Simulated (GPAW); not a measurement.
# KBr: converging an optical spectrum

Aim: the cheapest settings that give the static response of KBr within 1 % of the best run.

Main program and level: GPAW 26.7.0; DFT, PBE, plane-wave PAW (GPAW data sets), scalar-relativistic, RPA, optical limit.

This is a report of a sequence of runs, with most program output left out.

## 1. Set-up

It takes space group Fm-3m (No. 225, cubic). Conventional cell: a = 6.600 Å, b = 6.600 Å, c = 6.600 Å, α = 90.00°, β = 90.00°, γ = 90.00°. Nearest to Br lie 6 K at 3.30 Å. K has 6 Br at 3.30 Å nearest. Farther neighbours and most contacts between anions are not listed.

As a file:

```cif
data_structure
_symmetry_space_group_name_H-M 'Fm-3m'
_symmetry_Int_Tables_number 225
_cell_length_a 6.6000
_cell_length_b 6.6000
_cell_length_c 6.6000
_cell_angle_alpha 90.000
_cell_angle_beta 90.000
_cell_angle_gamma 90.000
_cell_volume 287.50
loop_
_atom_site_label
_atom_site_type_symbol
_atom_site_symmetry_multiplicity
_atom_site_Wyckoff_symbol
_atom_site_fract_x
_atom_site_fract_y
_atom_site_fract_z
_atom_site_occupancy
Br1 Br 4 b 0.50000 0.00000 0.00000 1
K1 K 4 a 0.00000 0.00000 0.00000 1
```

## 2. Ground state

The self-consistent density comes first; it also tells whether there is a gap, which decides the occupations and the need for a Drude term.

gs.py reads:

```python
from ase import Atoms
from ase.dft.bandgap import bandgap
from gpaw import GPAW, PW, FermiDirac

atoms = Atoms(['Br', 'K'],
              cell=[[0.000000000000, 3.300000000000, 3.300000000000],
                    [3.300000000000, 0.000000000000, 3.300000000000],
                    [3.300000000000, 3.300000000000, 0.000000000000]],
              scaled_positions=[[0.500000000000, 0.500000000000, 0.500000000000],
                                [0.000000000000, 0.000000000000, 0.000000000000]],
              pbc=[True, True, True])
atoms.calc = GPAW(mode=PW(500), xc='PBE', kpts={'size': (6, 6, 6), 'gamma': True},
                  occupations=FermiDirac(0.05), maxiter=150, txt='gs.txt')
print('energy (eV)', atoms.get_potential_energy())
print('Fermi level (eV)', atoms.calc.get_fermi_level())
print('valence electrons', atoms.calc.get_number_of_electrons())
print('gap (eV)', bandgap(atoms.calc, output=None)[0])
print('direct gap (eV)', bandgap(atoms.calc, direct=True, output=None)[0])
atoms.calc.write('gs.gpw')
```

Started as:

```console
> OMP_NUM_THREADS=1 python gs.py
```

It took 4.7 s on 1 thread of Arm Neoverse V2, shared host; peak memory 0.14 GiB.

There is a gap, 4.44 eV on this mesh (points off the mesh can give less), so no carriers' term is needed.

## 3. Bands for the response

The response needs many more empty bands than the density does.

nscf.py reads:

```python
from ase.dft.bandgap import bandgap
from gpaw import GPAW, FermiDirac

calc = GPAW('gs.gpw').fixed_density(kpts={'size': (9, 9, 9), 'gamma': True}, nbands=70, convergence={'bands': 64},
                                    occupations=FermiDirac(0.001), txt='nscf.txt')
print('gap (eV)', bandgap(calc, output=None)[0])
print('direct gap (eV)', bandgap(calc, direct=True, output=None)[0])
print('top band over the Fermi level (eV)', min(calc.get_eigenvalues(kpt=k)[63] for k in range(len(calc.get_ibz_k_points()))) - calc.get_fermi_level())
calc.write('full.gpw', mode='all')
```

Started as:

```console
> OMP_NUM_THREADS=1 python nscf.py
```

Wall time 1.8 min (1 thread); peak memory 0.23 GiB.

## 4. Dielectric function, RPA

Transitions between filled and empty bands, summed over the zone, give the optical response, so mesh, band count and broadening shape it.

The induced potential is part of this response.

df.py reads:

```python
from gpaw.response.df import DielectricFunction

df = DielectricFunction('full.gpw', frequencies={'type': 'nonlinear', 'domega0': 0.03, 'omega2': 8},
                        ecut=60,
                        eta=0.15,
                        nbands=64,
                        txt='df.txt')
for direction in ['x']:
    df.get_dielectric_function(xc='RPA', direction=direction, filename=f'df_{direction}.csv')
```

Started as:

```console
> OMP_NUM_THREADS=1 python df.py
```

It took 10 s on 1 thread; peak memory 0.31 GiB.

Values under the direct gap are tails of Lorentzian lines. The Im ε, E ∥ x by photon energy; read off at these points:

photon energy (eV), Im ε, E ∥ x and a bar:
```
     0.00       0.00 
     0.50       0.00 
     1.00       0.01 
     1.50       0.01 
     2.00       0.01 
     2.50       0.02 
     3.00       0.03 
     3.50       0.04 
     4.00       0.07 #
     4.50       0.20 ##
     5.00       0.49 #####
     5.50       0.90 ##########
     5.56       0.94 ##########
     6.00       0.85 #########
     6.50       1.66 ##################
     6.93       2.74 ##############################
     7.00       2.72 ##############################
     7.50       2.61 #############################
     8.00       1.81 ####################
     8.50       1.31 ##############
     9.00       1.56 #################
     9.50       2.30 #########################
    10.00       2.55 ############################
    10.50       2.33 #########################
    11.00       1.80 ####################
    11.50       1.07 ############
    12.00       0.89 ##########
    12.50       0.90 ##########
    13.00       0.58 ######
    13.50       0.31 ###
    14.00       0.22 ##
    14.50       0.44 #####
```

## 5. K-mesh of the sum at mesh points

A plain sum over mesh points converges slowly, because sharp features of the joint density of states are sampled at few places.

df.py: that of step 4 with these lines changed.

```diff
@@ -5,3 +5,3 @@
                         eta=0.15,
-                        nbands=64,
+                        nbands=43,
                         txt='df.txt')
```

Each run of this series follows a band step on its own mesh, and only the first axis is run.

| k-mesh of the sum at mesh points | electronic dielectric constant ε∞, mean over x, y and z (by symmetry where fewer were run) | against the last (%) | curve against the last (%) | time | memory (GiB) |
| --- | --- | --- | --- | --- | --- |
| 4×4×4 | 2.367 | +0.34 | 24.2 | 22 s | 0.3 |
| 5×5×5 | 2.358 | -0.02 | 17.3 | 26 s | 0.3 |
| 6×6×6 | 2.357 | -0.08 | 12.1 | 38 s | 0.3 |
| 9×9×9 | 2.359 | +0.00 | 0.0 | 2 min | 0.31 |

The curve's departure is the area between Im ε of a run and of the last, over the area under the last, as far as both reach. Times are for 1 thread of Arm Neoverse V2, shared host, the bands' step included.

The Im ε has structure finer than the step of the table below, so its rows give means over 0.5 eV, whole bins alone (the curve runs from 0 to 15.0 eV). Peaks (eV: height): 4×4×4 4.42: 0.667, 6.07: 2.44, 7.04: 3.12, 8.03: 2.43, 9.48: 2.80, 10.52: 3.23; 6×6×6 5.27: 1.10, 6.44: 2.29, 7.21: 3.23, 10.03: 2.68, 10.52: 2.60, 12.50: 1.13; 9×9×9 6.93: 2.74, 9.96: 2.57.

The runs together. Table of Im ε by photon energy; means over each step:

| photon energy (eV) | 4×4×4 | 6×6×6 | 9×9×9 |
| --- | --- | --- | --- |
| 0.5 | 0.00283 | 0.00273 | 0.00272 |
| 1.0 | 0.00585 | 0.00563 | 0.00562 |
| 1.5 | 0.00932 | 0.00893 | 0.00891 |
| 2.0 | 0.0136 | 0.0129 | 0.0129 |
| 2.5 | 0.0194 | 0.0182 | 0.0181 |
| 3.0 | 0.0284 | 0.0258 | 0.0256 |
| 3.5 | 0.0465 | 0.0389 | 0.0381 |
| 4.0 | 0.129 | 0.0785 | 0.0690 |
| 4.5 | 0.452 | 0.217 | 0.225 |
| 5.0 | 0.183 | 0.548 | 0.511 |
| 5.5 | 0.509 | 0.728 | 0.784 |
| 6.0 | 2.06 | 0.887 | 0.958 |
| 6.5 | 1.10 | 1.91 | 1.61 |
| 7.0 | 2.56 | 2.28 | 2.60 |
| 7.5 | 1.96 | 2.65 | 2.53 |
| 8.0 | 2.06 | 1.88 | 1.82 |
| 8.5 | 1.62 | 1.26 | 1.33 |
| 9.0 | 1.35 | 1.47 | 1.58 |
| 9.5 | 2.38 | 2.27 | 2.19 |
| 10.0 | 2.26 | 2.41 | 2.41 |
| 10.5 | 2.72 | 2.31 | 2.23 |
| 11.0 | 1.19 | 1.64 | 1.72 |
| 11.5 | 1.00 | 1.06 | 1.06 |
| 12.0 | 1.02 | 0.831 | 0.883 |
| 12.5 | 0.858 | 0.962 | 0.859 |
| 13.0 | 0.649 | 0.504 | 0.577 |
| 13.5 | 0.302 | 0.317 | 0.311 |
| 14.0 | 0.233 | 0.267 | 0.238 |
| 14.5 | 0.283 | 0.412 | 0.437 |

Even the cheapest run, 4×4×4, lies within 1 % of the last. The curve still moves by 12 % between the last two runs.

## 6. Number of bands

Each empty band adds transitions at higher energy and a little to the static response.

df.py: that of step 5 with these lines changed.

```diff
@@ -5,3 +5,3 @@
                         eta=0.15,
-                        nbands=43,
+                        nbands=12,
                         txt='df.txt')
```

The other runs of the series differ from it in this setting alone.

| number of bands | electronic dielectric constant ε∞, mean over x, y and z (by symmetry where fewer were run) | against the last (%) | time | memory (GiB) |
| --- | --- | --- | --- | --- |
| 12 bands | 2.088 | -11.47 | 1.9 min | 0.28 |
| 16 bands | 2.297 | -2.62 | 1.9 min | 0.28 |
| 25 bands | 2.35 | -0.38 | 1.9 min | 0.29 |
| 42 bands | 2.356 | -0.11 | 1.9 min | 0.3 |
| 64 bands | 2.359 | +0.00 | 2 min | 0.31 |

Times are for 1 thread of Arm Neoverse V2, shared host, the bands' step included.

The runs together. The Im ε by photon energy; read off at these points:

| photon energy (eV) | 12 bands | 25 bands | 64 bands |
| --- | --- | --- | --- |
| 0.00 | 0 | 0 | 0 |
| 0.09 | 4.8e-4 | 4.8e-4 | 4.9e-4 |
| 0.18 | 9.7e-4 | 9.7e-4 | 9.8e-4 |
| 0.27 | 0.00146 | 0.00147 | 0.00148 |
| 0.34 | 0.00179 | 0.00181 | 0.00181 |
| 0.43 | 0.00230 | 0.00232 | 0.00233 |
| 0.52 | 0.00281 | 0.00284 | 0.00285 |
| 0.62 | 0.00334 | 0.00337 | 0.00338 |
| 0.72 | 0.00388 | 0.00391 | 0.00393 |
| 0.81 | 0.00444 | 0.00447 | 0.00449 |
| 0.91 | 0.00501 | 0.00505 | 0.00507 |
| 1.01 | 0.00560 | 0.00564 | 0.00567 |
| 1.08 | 0.00601 | 0.00605 | 0.00608 |
| 1.18 | 0.00664 | 0.00668 | 0.00671 |
| 1.28 | 0.00729 | 0.00734 | 0.00737 |
| 1.38 | 0.00798 | 0.00802 | 0.00806 |
| 1.49 | 0.00869 | 0.00874 | 0.00878 |
| 1.59 | 0.00945 | 0.00949 | 0.00954 |
| 1.70 | 0.0102 | 0.0103 | 0.0103 |
| 1.77 | 0.0108 | 0.0108 | 0.0109 |
| 1.88 | 0.0117 | 0.0117 | 0.0118 |
| 1.99 | 0.0126 | 0.0126 | 0.0127 |
| 2.10 | 0.0136 | 0.0136 | 0.0137 |
| 2.21 | 0.0147 | 0.0147 | 0.0148 |
| 2.32 | 0.0158 | 0.0159 | 0.0159 |
| 2.43 | 0.0171 | 0.0171 | 0.0172 |
| 2.51 | 0.0180 | 0.0180 | 0.0181 |
| 2.62 | 0.0194 | 0.0195 | 0.0196 |
| 2.74 | 0.0211 | 0.0211 | 0.0212 |
| 2.86 | 0.0229 | 0.0229 | 0.0230 |
| 2.98 | 0.0249 | 0.0249 | 0.0250 |
| 3.10 | 0.0272 | 0.0271 | 0.0272 |
| 3.22 | 0.0298 | 0.0297 | 0.0299 |
| 3.34 | 0.0328 | 0.0328 | 0.0329 |
| 3.43 | 0.0352 | 0.0351 | 0.0352 |
| 3.55 | 0.0393 | 0.0392 | 0.0393 |
| 3.68 | 0.0443 | 0.0442 | 0.0444 |
| 3.81 | 0.0508 | 0.0507 | 0.0509 |

From 25 bands on, the result stays within 1 % of the last run, at 96 % of its time.

## 7. Local-field cutoff

This series holds local fields. The dielectric matrix grows with this cutoff, and its cost grows faster.

df.py reads:

```python
from gpaw.response.df import DielectricFunction

df = DielectricFunction('full.gpw', frequencies={'type': 'nonlinear', 'domega0': 0.03, 'omega2': 8},
                        ecut=10,
                        eta=0.15,
                        nbands=64,
                        txt='df.txt')
for direction in ['x']:
    df.get_dielectric_function(xc='RPA', direction=direction, filename=f'df_{direction}.csv')
```

The other runs of the series differ from it in this setting alone.

| local-field cutoff | electronic dielectric constant ε∞, mean over x, y and z (by symmetry where fewer were run) | against the last (%) | main peak (eV) | curve against the last (%) | time | memory (GiB) |
| --- | --- | --- | --- | --- | --- | --- |
| 10 eV | 2.826 | +20.33 | 6.90 | 52.6 | 2 min | 0.22 |
| 20 eV | 2.422 | +3.13 | 9.96 | 9.7 | 2 min | 0.22 |
| 40 eV | 2.36 | +0.50 | 6.95 | 2.3 | 2 min | 0.27 |
| 60 eV | 2.359 | +0.44 | 6.95 | 1.3 | 2 min | 0.31 |
| 100 eV | 2.349 | +0.03 | 7.28 | 0.1 | 2.1 min | 0.87 |
| 150 eV | 2.348 | +0.00 | 7.29 | 0.0 | 2.4 min | 2.4 |

Times are for 1 thread of Arm Neoverse V2, shared host, the bands' step included.

The runs together. The Im ε by photon energy; read off at these points:

| photon energy (eV) | 10 eV | 60 eV | 150 eV |
| --- | --- | --- | --- |
| 0.00 | 0 | 0 | 0 |
| 0.50 | 0.00387 | 0.00272 | 0.00268 |
| 1.00 | 0.00799 | 0.00561 | 0.00553 |
| 1.50 | 0.0126 | 0.00888 | 0.00875 |
| 2.00 | 0.0182 | 0.0128 | 0.0126 |
| 2.50 | 0.0255 | 0.0180 | 0.0177 |
| 3.00 | 0.0357 | 0.0254 | 0.0249 |
| 3.50 | 0.0521 | 0.0376 | 0.0368 |
| 4.00 | 0.0875 | 0.0653 | 0.0638 |
| 4.50 | 0.249 | 0.201 | 0.196 |
| 5.00 | 0.586 | 0.487 | 0.473 |
| 5.50 | 1.14 | 0.896 | 0.866 |
| 6.00 | 1.24 | 0.846 | 0.814 |
| 6.50 | 2.69 | 1.66 | 1.63 |
| 6.87 | 4.36 | 2.60 | 2.52 |
| 6.93 | 4.35 | 2.74 | 2.68 |
| 7.00 | 4.18 | 2.72 | 2.67 |
| 7.27 | 3.89 | 2.72 | 2.70 |
| 7.50 | 3.56 | 2.61 | 2.63 |
| 8.00 | 2.59 | 1.81 | 1.83 |
| 8.50 | 2.23 | 1.31 | 1.32 |
| 9.00 | 3.73 | 1.56 | 1.56 |
| 9.35 | 4.13 | 2.05 | 2.03 |
| 9.50 | 3.77 | 2.30 | 2.27 |
| 10.00 | 3.01 | 2.55 | 2.54 |
| 10.50 | 1.93 | 2.33 | 2.33 |
| 11.00 | 1.05 | 1.80 | 1.83 |
| 11.50 | 0.826 | 1.07 | 1.09 |
| 12.00 | 0.971 | 0.891 | 0.899 |
| 12.50 | 0.980 | 0.904 | 0.902 |
| 13.00 | 0.663 | 0.579 | 0.580 |
| 13.50 | 0.416 | 0.310 | 0.311 |
| 14.00 | 0.725 | 0.217 | 0.216 |
| 14.50 | 1.66 | 0.442 | 0.431 |

From 40 eV on, the result stays within 1 % of the last run, at 82 % of its time. The whole curve is within 5 % from 40 eV on. The first run holds no local fields at all, since the cutoff lies under the shortest reciprocal vector.

## 8. What came out

| Quantity | Value |
| --- | --- |
| k-mesh of the sum at mesh points | 4×4×4 (2.367, 22 s) |
| number of bands | 25 bands (2.350, 1.9 min) |
| local-field cutoff | 40 eV (2.36, 2 min) |

In words: Settings that hold the static response within 1 %: local-field cutoff: 40 eV; number of bands: 25 bands; k-mesh of the sum at mesh points: 4×4×4. The static response is most sensitive to the local-field cutoff, where the cheapest run is off by 20.3 %. For the whole curve within 5 %: local-field cutoff: 40 eV. Converging each setting alone doesn't prove that they hold together. Convergence concerns the numerics only. Excitons and phonon-assisted transitions are missing; PBE gaps are as a rule too small, which pulls the onset down and ε∞ up. The sum runs over mesh points, so small or evenly spaced maxima can still be ripples of the mesh.

[Machine, clock and banner lines and Python warnings are left out of the logs.]

[Logs are printed without paths, hosts, clocks, repeated set-up lines and the standing remarks that a program may print on its own settings, such as how far it seeks lower states.]

[Hosts, paths, dates, database ids (printed as entryN), source tags and the programs' standing remarks are cut or masked in the printed files.]
